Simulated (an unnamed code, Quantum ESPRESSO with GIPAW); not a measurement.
# NaBH4: telling polymorphs apart by 11B NMR

All values are calculated: GIPAW with PBEsol, plane-wave PAW files from pslibrary 1.0.0 recipes, without spin-orbit coupling (Quantum ESPRESSO with GIPAW, a patched development version); field gradients by the unnamed code, PAW set soft_2. Reference lines, from the same functional and files: 11B: δ = (95.3 − σ) / 1.024, zero at BF3.Et2O, fitted to 5 measured values, from BN, Ca(BH4)2, CaSi2B2O8 and LiBH4, with a scatter of 1.9 ppm r.m.s., with σ taken with the shape term of a sphere. Kinds of site that fitted badly were split off after the misses were seen, so the scatter is that of the points kept. Spans are on the shift scale, from tensors without the shape term.

Some cells are computed entries of the Materials Project and may be hypothetical forms.

2 structures of NaBH4 from crystal databases, some of which may be hypothetical or stable only far from ambient conditions:

```
form  space group  atoms in the primitive cell     its edges (Å)       geometry                      B sites
   A        P-43m                           24  6.07, 6.07, 6.07  atoms relaxed  BH4 (3 atoms); BH4 (1 atom)
   B         Pnma                           24  8.15, 4.40, 6.04  atoms relaxed                BH4 (4 atoms)
```

One of them gives these 11B lines:

| δ_iso (ppm) | relative area | span (ppm) | \|C_Q\| (MHz) | η_Q |
| --- | --- | --- | --- | --- |
| -45.2 | 1 | 2.4 | 0.10 | 0.86 |

Simulated spectrum, 11B fast MAS, 7.05 T (96.3 MHz), central transition to second order, lines broadened by 0.5 ppm; rigid lattice, with dipolar and J couplings and satellite transitions left out: a single narrow line at -45.2 ppm.

Q: Which of the structures gives this set of lines?

Form B (Pnma). The calculated lines of all forms:

```
form  δ_iso (ppm)  relative area  span (ppm)  |C_Q| (MHz)   η_Q
   A        -46.7              3         1.1         0.00  0.00
   A        -49.1              1         0.0         0.00  0.00
   B        -45.2              1         2.4         0.10  0.86
```

What tells it apart: from A, the number of sites (1 against 2).

Wall times in the study that this comes from, which may hold more runs than are used here (PBEsol, NaBH4, 24 atoms), on shared hosts:

| program | run | k-mesh | cutoff | hardware | wall time |
| --- | --- | --- | --- | --- | --- |
| unnamed code | SCF and fields at the nuclei | 3×4×3 | 420 eV | 8 threads of Arm Neoverse V2 | 3.6 s |
| unnamed code | SCF and fields at the nuclei | 4×4×4 | 420 eV | 4 threads of Intel Xeon 6975P-C (Granite Rapids) | 1.7 s |

Each time is that of one step. Some steps read the files of earlier runs, which need not all be listed here.

[Logs are printed without paths, hosts, clocks, repeated set-up lines and the standing remarks that a program may print on its own settings, such as how far it seeks lower states.]

[Hosts, paths, dates, database ids (printed as entryN), source tags and the programs' standing remarks are cut or masked in the printed files.]

[This study's Quantum ESPRESSO runs used a patched development version (8.0dev).]
